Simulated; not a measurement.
# The substitutional impurity Fe_Al in Al2O3 (R-3c) at charge −1, part 2 of 2

How does the lattice of Al2O3 (R-3c) respond to Fe_Al at charge −1, and which states lie at the filling edge? The model is a cell of 80 host atoms with 1 Al taken out and 1 Fe put in.

Plane-wave PAW DFT, PBEsol; relaxation and single points of a defect supercell at fixed charge in a uniform background.

So far: The structure; Relaxation, PBEsol.

### 3. Single point on the relaxed structure

Level of this step: plane-wave PAW DFT, PBEsol; single point of a charged defect supercell on the structure relaxed with PBEsol; PAW set soft_1.

Defect states can disperse in a cell of this size, so the energy is taken again at a 2×2×2 shifted mesh, on the relaxed structure. This run also reports how far each state near the gap is spread, and the spin density at the nuclei.

The sampling is now a 2×2×2 shifted mesh.

The input, qm1_M2.point/input.yaml:

```yaml
crystal:
  checkpoint: "../qm1_M2.relax.run"
  host: checkpoint
total_charge: -1
basis:
  ecutwfc: 420
  xc_grid: 2
hamiltonian:
  xc: pbesol
  pseudopotentials: { kind: paw, paw: { folder: soft_1 }, xc_functional: pbe }
kpoints:
  mp_grid: { grid: [2, 2, 2], shift: [0.5, 0.5, 0.5] }
magnetization:
  spin_polarized: true
  initial_magnetization: 2
  spin_locking: { lock_magnetization: hard }
scf:
  occupations: { method: fermi_dirac, width: 0.01 }
  max_iter: 80
output:
  forces: true
  eigenvalues: true
  charged_corrections:
    epsilon: [3.29, 3.29, 3.26]
    static_epsilon: [9.66, 9.66, 11.75]
    defect_position: [0.426023, 0.426023, 0.426023]
  eigenstates: { localisation: true }
  populations: true
  efg: {}
  band_densities: [{ bands: [v1, v1] }, { bands: [c1, c1] }]
  write_density: true
  write_potential: true
  volumetric_format: npy
  elf: true
checkpoint:
  read: "../qm1_M2.relax.run"
  write: "../qm1_M2.point.run"
  compress: false
  write_wavefunctions: false
  write_every: 100000
```

On the command line:

```
$ dft run input.yaml --threads 4 --pin off --max-ram 15073MiB --backend cpu --events-out ev --progress --plain --runs-dir out
```

Numbers of over 12 decimals in the logs are rounded to 6 here.

Log:

```text
[...]
crystal.checkpoint: the structure is that of <dir>, a `relax` run, at its step 7: its result, under pbesol at a charge of -1 e; 80 atoms read, 1 with a starting moment; crystal.structure_sha256 for this input is
[...]
Crystal: 80 atoms, lattice volume = 684.717 Å³
Basis set: ecut = 420 eV, 13355 PW (Γ), exchange–correlation on 144×144×144 points (8 copies of the dense FFT grid, shifted against one another)
Bands: 280, of which v1, the nominal top of the filled ones, is band 199 counted from 1 (198 counted from 0)
Symmetry: 1 space group operations
[...]
k-points: 4 of 8 (time reversal used)
[...]
Stability of the state it starts from, as read at its close in the collinear treatment: not read negative (Ritz values of 1 − χ₀K, real part plus size of imaginary part, from 0.82 to 1.3, by its mixing steps under no symmetry); [...]
Starting moments: Σ|m| = 2 μB on 1 of 80 sites; this step starts from the density that it was given
[...]
iter 1 solved again at ethr=1.73e-7 eV; its pass at ethr=3.10e-3 eV (dr2=6.90e-4 eV) is discarded
[...]
SCF iter  10: F=-47738.910154 eV  HF=-47738.910154 eV  |F-HF|=3.23e-9  |Δ(HF+E_count)|=   4.55e-8  Δρ=2.04e-6 (↑2.04e-6 ↓1.73e-6)  dr2=1.78e-8  dr2_m=1.49e-8  M=2.000 μB ∫|m|=2.136 μB  ethr=4.97e-12  ⟨swp⟩=7.5  Hψ=10183  notcnv=0
SCF 1 converged in 10 iterations: F = -47738.910154 eV  dr2 = 1.78e-8
[...]
SCF converged after 10 iterations
[...]
Magnetization: 2.0000 μB (200.0000 up, 198.0000 down)
Absolute magnetization: 2.1330 μB (∫|ρ↑−ρ↓|, with the PAW one-centre terms)
[...]
Per-site moments (μB) at R_I (Å): [(-0.000168101, 0.776630), (1.644883, 0.807235), (2.9311475452795713e-5, 0.766384), [... 77 left out ...]
Free energy (F): -47738.910154 eV
[...]
Internal energy: -47738.910154 eV  (E = F + TS)
E sigma→0 (E₀):  -47738.910154 eV
Fermi energy:    11.888996 (↑ 11.814997, ↓ 11.930941) eV
[...]
--- Forces (eV/Å), atoms counted from 1 ---
  atom   1  Al    -0.00271275    -0.00864948    -0.00154145
  atom   2  Fe    -0.01334401     0.01552417    -0.00981352
  [... 15 atoms left out ...]
  atom  18  O     -0.00514343     0.00856140    -0.00001124
  [... 1 atom left out ...]
  atom  20  O      0.00028613     0.00692491     0.00095314
  [... 4 atoms left out ...]
  atom  25  O      0.00675940    -0.00681288     0.00243294
  atom  26  O      0.01546811    -0.00501436     0.00645526
  [... 20 atoms left out ...]
  atom  47  O     -0.00169465    -0.01035182     0.01571582
  [... 1 atom left out ...]
  atom  49  O      0.00000830    -0.00903820    -0.00077338
  [... 3 atoms left out ...]
  atom  53  Al    -0.00133197    -0.00173620     0.01267414
  [... 9 atoms left out ...]
  atom  63  Al    -0.00161367    -0.00037951     0.00357064
  [... 17 atoms left out ...]
  max |Σ_I F_I| component: 1.17e-5 eV/Å
--- PAW observables at the nuclei: V_zz in 10²¹ V/m², potentials from the cell's mean, atoms counted from 1 ---
  atom   1  Al V_zz =    +0.454970   η = 0.4456   by run symmetry: allowed
            electrostatic potential = -1231.602157 V   contact ρ = 10081.610645 e/Å³   contact ρ_s (e/Å³): all electrons -0.007291, valence -0.007282
  atom   2  Fe V_zz =    -2.818016   η = 0.4618   by run symmetry: allowed
[...]
atom  18  O  V_zz =    -4.011846   η = 0.6555   by run symmetry: allowed
[...]
atom  20  O  V_zz =    -3.873966   η = 0.6896   by run symmetry: allowed
[...]
atom  25  O  V_zz =    -4.017100   η = 0.5664   by run symmetry: allowed
[...]
atom  26  O  V_zz =    -4.015272   η = 0.7277   by run symmetry: allowed
[...]
atom  47  O  V_zz =    -3.726388   η = 0.4183   by run symmetry: allowed
[...]
atom  49  O  V_zz =    -3.352817   η = 0.3585   by run symmetry: allowed
[...]
atom  53  Al V_zz =    +0.450038   η = 0.5638   by run symmetry: allowed
[...]
atom  63  Al V_zz =    +0.462098   η = 0.8351   by run symmetry: allowed
[...]
F Makov-Payne    = n/a  (the rows are of the electrons' constant alone; dft place-levels tells what screens the charge)
[...]
--- Band table (eV; the first three rows and the last of 8) ---
[...]
[... further k-points left out ...]
--- Löwdin populations: 80 sites ---
  site symbol       q [e]    m [muB]
     0     Al      1.7876    -0.0003
     1     Fe     14.9560     1.8266
  [... 15 atoms left out ...]
    17      O      6.7617    -0.0215
  [... 1 atom left out ...]
    19      O      6.8021     0.0506
  [... 4 atoms left out ...]
    24      O      6.8020     0.0448
    25      O      6.7668    -0.0225
  [... 20 atoms left out ...]
    46      O      6.7968     0.0474
  [... 1 atom left out ...]
    48      O      6.8039     0.0554
  [... 3 atoms left out ...]
    52     Al      1.7735    -0.0002
  [... 9 atoms left out ...]
    62     Al      1.7726    -0.0004
  [... 17 atoms left out ...]
  spilling = 0.007853 (of n_electrons = 398.000000)
--- Band densities, each state counted as filled ---
  window                                       electrons  max residual (eV)  cut levels
  bands: [v1, v1]                    1.000000 + 1.000000             3.8e-4           0
  bands: [c1, c1]                    1.000000 + 1.000000             1.8e-4           0
```

Elapsed: 3.3 min, on 4 threads of Arm Neoverse V1, shared host; peak memory 4.1 GiB; 12 min of CPU time.

In the SCF lines HF is the Harris–Foulkes energy and dr2 the Hartree energy of the density residual, in eV; the loop may stop once dr2 is under the threshold and the program's other checks hold. Hψ counts applications of the Hamiltonian.

Under PBEsol at a 2×2×2 shifted mesh the largest force component on this structure is 0.02 eV/Å.

From eigenstates.tsv, first k-point; energies on the run's zero. The participation number counts the atoms that a state is spread over, of 80; bands count from 0.

| spin | band | energy (eV) | occupation | participation | largest share on | share |
| --- | --- | --- | --- | --- | --- | --- |
| down | 192 | 7.447 | 1.00 | 39.1 | O6 | 0.06 |
| down | 193 | 7.496 | 1.00 | 19.1 | O25 | 0.16 |
| down | 194 | 7.614 | 1.00 | 35.7 | O26 | 0.07 |
| down | 195 | 7.659 | 1.00 | 26.1 | O49 | 0.09 |
| down | 196 | 11.607 | 1.00 | 1.4 | Fe2 | 0.85 |
| down | 197 | 11.641 | 1.00 | 1.4 | Fe2 | 0.85 |
| down | 198 | 12.217 | 0.00 | 1.4 | Fe2 | 0.85 |
| down | 199 | 13.355 | 0.00 | 1.7 | Fe2 | 0.77 |
| down | 200 | 13.726 | 0.00 | 1.6 | Fe2 | 0.79 |
| down | 201 | 14.003 | 0.00 | 79.0 | O36 | 0.01 |
| down | 202 | 15.479 | 0.00 | 78.4 | O16 | 0.02 |
| up | 194 | 7.603 | 1.00 | 38.3 | O26 | 0.07 |
| up | 195 | 7.628 | 1.00 | 31.5 | O49 | 0.07 |
| up | 196 | 9.757 | 1.00 | 1.4 | Fe2 | 0.83 |
| up | 197 | 10.603 | 1.00 | 1.4 | Fe2 | 0.85 |
| up | 198 | 10.647 | 1.00 | 1.4 | Fe2 | 0.84 |
| up | 199 | 11.499 | 1.00 | 1.9 | Fe2 | 0.71 |
| up | 200 | 12.142 | 0.00 | 1.9 | Fe2 | 0.73 |
| up | 201 | 13.995 | 0.00 | 79.1 | O36 | 0.01 |
| up | 202 | 15.472 | 0.00 | 78.5 | O16 | 0.02 |
| up | 203 | 16.494 | 0.00 | 65.6 | Al42 | 0.02 |
| up | 204 | 16.642 | 0.00 | 59.0 | O16 | 0.03 |

Under PBEsol at the first k-point of a 2×2×2 shifted mesh, the highest filled state is spin down, spread over 1 of 80 atoms, and the lowest empty one, 0.50 eV above it, is spin up, spread over 2 of 80 atoms.

Löwdin populations of the atoms near the centre, and their excess over far atoms of the same element, which can also hold differences between inequivalent host sites (the log counts sites from 0):

| atom | distance from the centre (Å) | electrons | excess |
| --- | --- | --- | --- |
| Fe2 | 0.03 | 14.956 | - |
| O26 | 1.94 | 6.767 | -0.011 |
| O20 | 1.98 | 6.802 | 0.024 |
| O49 | 2.00 | 6.804 | 0.026 |
| O18 | 2.01 | 6.762 | -0.016 |
| O47 | 2.08 | 6.797 | 0.019 |
| O25 | 2.09 | 6.802 | 0.024 |
| Al1 | 2.61 | 1.788 | 0.034 |

The largest moments in the atoms' spheres: Fe2 1.64, O49 0.04, O47 0.04, O20 0.04, O25 0.04, O26 -0.02 μB.

Isotropic hyperfine couplings from the contact spin densities (Fermi contact term with core polarisation, no dipolar part), the largest:

| atom | isotope | distance from the centre (Å) | contact spin density (e/Å³) | A (MHz) |
| --- | --- | --- | --- | --- |
| Fe2 | 57Fe | 0.03 | -2.02 | -21.7 |
| O25 | 17O | 2.09 | 0.455 | -20.4 |
| O47 | 17O | 2.08 | 0.445 | -20.0 |
| O49 | 17O | 2.00 | 0.378 | -17.0 |
| O20 | 17O | 1.98 | 0.371 | -16.7 |
| Al54 | 27Al | 3.51 | 0.0659 | 5.7 |
| Al44 | 27Al | 3.52 | 0.0456 | 3.9 |
| Al33 | 27Al | 2.77 | 0.0320 | 2.8 |
| Al11 | 27Al | 3.22 | 0.0314 | 2.7 |
| Al24 | 27Al | 3.53 | 0.0290 | 2.5 |

Spin density in the ac plane at fractional y = 0.426, through the centre, with atoms of Fe and O and Al within 0.45 Å of it.

Ten even steps from '_' (0.0 e/Å³) to '@' (3.3 e/Å³), each cell a mean:
```
__________________________________________________________
__________________________________________________________
__________________________________________________________
__________________________________________________________
__________________________________________________________
__________________________________________________________
__________________________________________________________
__________________________________________________________
__________________________________________________________
__________________________________________________________
__________________________________________________________
______________________..__________________________________
____________________..++**::______________________________
______________________++@@**..____________________________
______________________::++**::____________________________
__________________________....____________________________
__________________________________________________________
__________________________________________________________
__________________________________________________________
__________________________________________________________
__________________________________________________________
__________________________________________________________
__________________________________________________________
__________________________________________________________
```
Columns run along a (10.3 Å), rows up along c (10.3 Å). Atoms in or near the plane, at fractional coordinates: Fe at (0.43, 0.43), O at (0.03, 0.22), O at (0.28, 0.12), Al at (0.42, 0.93), O at (0.03, 0.72), O at (0.26, 0.64), Al at (0.93, 0.43), O at (0.53, 0.21), O at (0.78, 0.13), Al at (0.92, 0.93), O at (0.53, 0.72), O at (0.78, 0.62).

Valence density in the ac plane at fractional y = 0.426, through the centre, with atoms of Fe and O and Al within 0.45 Å of it. It is the smooth field of the valence electrons, not physical close to the nuclei.

Ten steps, logarithmic in the rise over the least value, from '_' (0 e/Å³) to '@' (26 e/Å³), each cell a mean:
```
__________..........____________________........__________
__..______..::::::..__________..________..::::::..________
____________..::::::..__________________..::::::....______
____________....::..........______________..::::........__
..____________............::::..____________..........::::
--::..____....::..____..::--==--..______........__..::--==
++==::..__..--==--::....::==++++--..____::----::..__..--++
++++--..__..--++++==::__..::==++==::..__::==++++--..__..--
------::....::==++++--..____::----::..__..--++**==::..__..
__......______::--==--..______........____..--====--..____
________________..::::..____________________..::--::..____
________________..::--==--..____________________......____
__________........::++%%%%++::__________........__________
__..______..::::::..==%%@@@@++::________..::::::..________
__________..::::::..::++%%%%**--..______..::::::....______
____________....::......--++==::..________..::::........__
..____________............::::..____________..........::::
--::..______......____..::----::..______........__....--==
++==::____..::----::....::==++++--..____::----::..__..--++
++++--..__..--==++==::....--++++==::..__::==++++--..__..--
------::....::==**++--..__..::====--..__..--++**++::..__..
__......____..::==++==::______..::....____..--====--..____
________________..::--::..__________________..::--::..____
__________________........______________________......____
```
Columns run along a (10.3 Å), rows up along c (10.3 Å). Atoms in or near the plane, at fractional coordinates: Fe at (0.43, 0.43), O at (0.03, 0.22), O at (0.28, 0.12), Al at (0.42, 0.93), O at (0.03, 0.72), O at (0.26, 0.64), Al at (0.93, 0.43), O at (0.53, 0.21), O at (0.78, 0.13), Al at (0.92, 0.93), O at (0.53, 0.72), O at (0.78, 0.62).

Electrostatic potential energy in the ac plane at fractional y = 0.426, through the centre, with atoms of Fe and O and Al within 0.45 Å of it. With pseudopotentials it is smooth inside the atoms' cores, unlike the true potential.

Values in eV, 13 rows by 16 columns, each cell a mean:
```
  6  13  13  11   9  -2   8   2   6  13  13  11   9  -2   8   2
 -2  11  11   7   5   6   0   2  -2  11  11   7   5   6   0   2
  5  11  12   6  -4   2   8   2   5  11  12   5  -4   1   8   2
-17   7  12   6  -6   2   9  -9 -17   7  12   9  -3   2   9  -9
 -4   3   9   7 -18  -7  12  11  -4   3   9   8 -20 -12  11  11
 13  12  10  11   9   5  10  13  14  12  10  10   6  -3   8  12
 11  14  13  12  10 -10 -21  -6  12  14  13  11   9  -3   0   1
  0  12  12   9   9   0 -24 -25  -3  13  13   9   8   2   5   8
 -1  10  11   5  -1   5   2 -12  -3  12  12   5   0   6   4  -2
 -2  11  12   9  -1  -2   8   0   3  12  13   9  -1   0   8  -4
-20   1  11   6 -16   0  10  -1 -21   2  11   7 -16  -1  10   2
 11   9   9  10  -7 -13  11  13   9   7   9  10  -7 -14  10  13
 13  13  12  11   9   0   1   8  13  13  12  11   9   0   1   8
```
Columns run along a (10.3 Å; values clipped at the 3rd and 97th percentile), rows up along c (10.3 Å). Atoms in or near the plane, at fractional coordinates: Fe at (0.43, 0.43), O at (0.03, 0.22), O at (0.28, 0.12), Al at (0.42, 0.93), O at (0.03, 0.72), O at (0.26, 0.64), Al at (0.93, 0.43), O at (0.53, 0.21), O at (0.78, 0.13), Al at (0.92, 0.93), O at (0.53, 0.72), O at (0.78, 0.62).

### 4. What came out

```json
{"charge": "−1", "total moment": "2.00 μB, locked in the input", "energy over the lowest state of this charge, uncorrected": "0.47 eV", "energy gained in the first finished relaxation of this state as set up": "3.27 eV, from the randomly displaced start", "largest displacement from the ideal sites": "0.15 Å", "neighbours of Fe2": "O 1.96, O 1.98, O 1.99, O 2.00, O 2.07, O 2.10 Å", "correction by place-levels, image charge and alignment (PBEsol)": "0.11 eV", "move of Fe2 off its site": "0.03 Å", "highest filled state at the first k-point": "spin down, spread over 1 of 80 atoms", "lowest empty state at the first k-point": "0.50 eV above it, spin up, spread over 2 of 80 atoms", "largest moment in an atom's sphere": "1.64 μB on Fe2", "largest contact hyperfine coupling": "-22 MHz (57Fe, Fe2)"}
```

What this shows: At charge −1 the cell relaxes by 3.27 eV from its start (a figure that depends in part on that start) in its first finished relaxation; after the last one (PBEsol) atoms stand up to 0.15 Å from the ideal sites; at the first k-point the highest filled state is spread over 1 of 80 atoms and the lowest empty one lies 0.50 eV above it. place-levels (PBEsol) holds charge −1 at 4 μB (lowest), 0 μB (0.03 eV over the lowest) and 2 μB (0.48 eV over the lowest), and puts (0/−1) at 3.45 eV above the valence top, with a gap of 6.04 eV. Another run of this charge, with another spin or start, lies 0.47 eV lower under PBEsol at a 2×2×2 shifted mesh, so this is not the ground state. The energy fell by 3.271 eV from the randomly displaced start; against the sites as typed, O49 ends farthest off, by 0.15 Å, once the mean shift is taken out. Limits: PBEsol makes the gap too small and tends to spread out bound carriers.

[Logs are printed without paths, hosts, clocks, repeated set-up lines and the standing remarks that a program may print on its own settings, such as how far it seeks lower states.]

[Hosts, paths, dates, database ids (printed as entryN), source tags and the programs' standing remarks are cut or masked in the printed files.]

[A defect's name tells the site on which it was built; relaxed atoms can leave that site.]

[For some hosts the program warned that the k-mesh of the response run may be too coarse for force constants and the static dielectric constant; such warnings are not shown here.]
